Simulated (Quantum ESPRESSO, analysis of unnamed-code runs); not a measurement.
# Vibrations at H_O in VInO4 (Cmcm) from displaced atoms (Quantum ESPRESSO), part 2 of 2

Aim: the highest vibrational modes at H_O in VInO4 (Cmcm), charge 0, from forces under small displacements. Model: a cell of 48 host atoms with 1 O taken out and 1 H put in.

Quantum ESPRESSO 7.5; Quantum ESPRESSO plane-wave DFT, PBEsol, GBRV 1.5 PBEsol potentials; relaxation and finite-displacement force constants of a defect supercell.

So far: The structure; Relaxation.

## (2) Relaxation (continued)

Level of this step: Quantum ESPRESSO plane-wave DFT, PBEsol, GBRV 1.5 PBEsol potentials; relaxation of all atoms of a defect supercell at fixed charge in a uniform background (Quantum ESPRESSO).

Step by step (22 of 23):

| step | energy less that of the first step (eV) |
| --- | --- |
| 0 | 0.0000 |
| 1 | -0.1681 |
| 2 | -0.2425 |
| 3 | -0.2799 |
| 4 | -0.2960 |
| 5 | -0.3095 |
| 6 | -0.3202 |
| 7 | -0.3275 |
| 8 | -0.3310 |
| 9 | -0.3332 |
| 10 | -0.3350 |
| 12 | -0.3371 |
| 13 | -0.3378 |
| 14 | -0.3382 |
| 15 | -0.3386 |
| 16 | -0.3389 |
| 17 | -0.3392 |
| 18 | -0.3394 |
| 19 | -0.3396 |
| 20 | -0.3397 |
| 21 | -0.3398 |
| 22 | -0.3399 |

The atoms that moved most (Å):

| atom | dx | dy | dz | length |
| --- | --- | --- | --- | --- |
| O18 | -0.021 | 0.114 | 0.050 | 0.127 |
| H29 | -0.001 | 0.120 | -0.033 | 0.125 |
| In16 | 0.003 | -0.061 | -0.033 | 0.070 |
| In10 | 0.006 | 0.068 | 0.003 | 0.068 |
| O24 | 0.016 | -0.053 | 0.024 | 0.061 |
| V5 | -0.016 | -0.008 | -0.049 | 0.052 |
| O31 | 0.028 | -0.039 | 0.006 | 0.049 |
| O26 | 0.012 | 0.041 | 0.019 | 0.047 |

First to last step the energy falls by 0.340 eV; the largest move, 0.13 Å, is that of O18 and 1 other atom alike.

## (3) Displaced atoms

Forces at +u and −u give one row of force constants by a central difference; the threshold is tighter, since small differences of forces are read.

3 atoms, the light atom and those nearest to it (V5, In16 and H29) are moved by ±0.015 Å along x, y and z, one at a time: 18 runs. The first:

File pw.in:

```
&CONTROL
  calculation = 'scf'
  prefix = 'pwscf'
  outdir = './tmp'
  pseudo_dir = './pseudo'
  tprnfor = .true.
  disk_io = 'low'
/
&SYSTEM
  ibrav = 0
  A = 10.78382061
  nat = 48
  ntyp = 4
  ecutwfc = 45
  ecutrho = 360
  nbnd = 206
  occupations = 'smearing'
  smearing = 'fd'
  degauss = 0.00073499
  nspin = 2
  starting_magnetization(1) = 0.0385
  starting_magnetization(2) = 0.0385
  starting_magnetization(3) = 0.0833
  starting_magnetization(4) = 0.5
  tot_magnetization = 1
  nosym = .true.
/
&ELECTRONS
  conv_thr = 1d-09
  electron_maxstep = 100
  mixing_beta = 0.3
  startingpot = 'file'
  startingwfc = 'file'
/
ATOMIC_SPECIES
V     50.9415 v_pbesol_v1.4.uspp.F.UPF
In   114.8180 in_pbesol_v1.4.uspp.F.UPF
O     15.9990 o_pbesol_v1.2.uspp.F.UPF
H      1.0080 h_pbesol_v1.4.uspp.F.UPF
CELL_PARAMETERS alat
   0.0000000000    0.7891408834    0.6142122314
   0.5315863261    0.0000000000    0.6142122314
   0.5315863261    0.7891408834    0.0000000000
ATOMIC_POSITIONS alat
V      0.5315320268    0.2865304636    0.7685157926
V      0.7975622597    0.6784514459    0.7665899238
[... 2 atom lines left out ...]
V      0.5329665608    0.5047215937    0.4554997362
[... 10 atom lines left out ...]
In     0.5315826859    0.7846053541    0.6107974672
[... 1 atom line left out ...]
O      0.5314370475    0.6030835515    0.3389609400
[... 10 atom lines left out ...]
H      0.5316291729    0.6063467885    0.5826958922
[... 4 atom lines left out ...]
O      0.6700858530    0.4140046319    0.4648286762
[... 10 atom lines left out ...]
O      0.3930356898    0.4140220446    0.4648751002
[... 2 atom lines left out ...]
O      0.9273169385    1.2022189677    1.0756233310
K_POINTS gamma
```

Command:

```
$ OMP_NUM_THREADS=1 mpirun -n 4 pw.x -in pw.in > pw.out
```

The log of the run:

```text
[shortened: banners, details of potentials and solvers, and blank lines are left out]
[banner, memory and clock lines left out]
     gamma-point specific algorithms are used
     one sub-group per band group will be used
     bravais-lattice index     =            0
     lattice parameter (alat)  =      20.3785  a.u.
     unit-cell volume          =    4361.0530 (a.u.)^3
     number of atoms/cell      =           48
     number of atomic types    =            4
     number of electrons       =       395.00 (up: 198.00, down: 197.00)
     number of Kohn-Sham states=          206
     kinetic-energy cutoff     =      45.0000  Ry
     charge density cutoff     =     360.0000  Ry
     scf convergence threshold =      1.0E-09
     mixing beta               =       0.3000
     number of iterations used =            8  plain     mixing
     Exchange-correlation= SLA  PW   PSX  PSC
                           (   1   4  10   8   0   0   0)
     crystal axes: (cart. coord. in units of alat)
[...]
total energy              =   -3228.10198605 Ry
     estimated scf accuracy    <       0.13471758 Ry
     total magnetization       =     1.00 Bohr mag/cell
[...]
iteration # 19     ecut=    45.00 Ry     beta= 0.30
[...]
k = 0.0000 0.0000 0.0000 ( 11114 PWs)   bands (ev):
   -58.0340 -58.0252 -58.0196 -58.0195 -58.0133 -58.0013 -57.9649 -57.6090
[...]
k = 0.0000 0.0000 0.0000 ( 11114 PWs)   bands (ev):
   -58.0292 -58.0142 -58.0080 -58.0078 -58.0075 -57.9963 -57.9445 -56.7255
[...]
the spin up/dw Fermi energies are     8.2082    7.0008 ev
!    total energy              =   -3228.11200804 Ry
     estimated scf accuracy    <          1.2E-10 Ry
[...]
total magnetization       =     1.00 Bohr mag/cell
     absolute magnetization    =     1.21 Bohr mag/cell
     convergence has been achieved in  19 iterations
     Forces acting on atoms (cartesian axes, Ry/au):
     atom    1 type  1   force =    -0.00036104   -0.00008506   -0.00010529
[...]
Total force =     0.018587     Total SCF correction =     0.000029
```

Force on H29 when it is itself moved (eV/Å):

| move | Fx | Fy | Fz |
| --- | --- | --- | --- |
| −x | 0.0099 | -0.0050 | -0.0013 |
| +x | -0.0103 | -0.0050 | -0.0014 |
| −y | -0.0002 | 0.0895 | 0.0458 |
| +y | -0.0002 | -0.1020 | -0.0464 |
| −z | -0.0002 | 0.0428 | 0.0763 |
| +z | -0.0002 | -0.0495 | -0.0758 |

## (4) The modes

The force constants among the moved atoms are symmetrised, corrected on the diagonal by the sum over all atoms, weighted by the masses and diagonalised.

Frequencies (cm⁻¹): 147, 160, 203, 265, 366, 427, 516, 842, 1556.

The highest, neighbours within 1.3 cm⁻¹ together:

| mode (cm⁻¹) | modes | mostly on | share |
| --- | --- | --- | --- |
| 1556 | 1 | H29 | 0.99 |
| 842 | 1 | H29 | 0.98 |
| 516 | 1 | V5 | 0.99 |
| 427 | 1 | H29 | 1.00 |
| 366 | 1 | V5 | 1.00 |
| 265 | 1 | V5 | 0.96 |
| 203 | 1 | In16 | 1.00 |
| 160 | 1 | In16 | 1.00 |

With one mass changed (modes that lie mostly on that atom and can be followed):

| atom | new mass (u) | mode (cm⁻¹) | with the new mass (cm⁻¹) | old over new |
| --- | --- | --- | --- | --- |
| H29 | 2.014 | 1556 | 1108 | 1.405 |
| H29 | 2.014 | 842 | 608 | 1.386 |
| H29 | 2.014 | 427 | 302 | 1.414 |

## (5) Results

```json
{"atoms displaced": "3", "highest modes": "1556, 842, 516, 427 cm⁻¹", "highest mode lies on": "H29, share 0.99"}
```

In words: The highest mode lies at 1556 cm⁻¹, with a share of 0.99 on H29. In the relaxed cell the nearest neighbours of H29 are V5 at 1.76 Å, In16 at 1.95 Å and O18 at 2.63 Å. Whether the electrons beyond those of H⁺ bind to the hydrogen or fill the cell's lowest conduction state wasn't tested here. A mass of 2.01 u on H29 moves the 1556 cm⁻¹ mode to 1108 cm⁻¹, a ratio of 1.405 against 1.414 for the atom alone on a fixed wall. The host's spectrum isn't part of this session; modes inside it are discrete here only because the other atoms are held. Limits: harmonic modes at zero temperature, one cell at the zone centre, and PBEsol's own bond lengths, which move frequencies by a few per cent; hydrogen in a bridge or a short hydrogen bond is strongly anharmonic, and modes on the outer displaced atoms depend on the cut.

[Logs are printed without paths, hosts, clocks, repeated set-up lines and the standing remarks that a program may print on its own settings, such as how far it seeks lower states.]

[Hosts, paths, dates, database ids (printed as entryN), source tags and the programs' standing remarks are cut or masked in the printed files.]
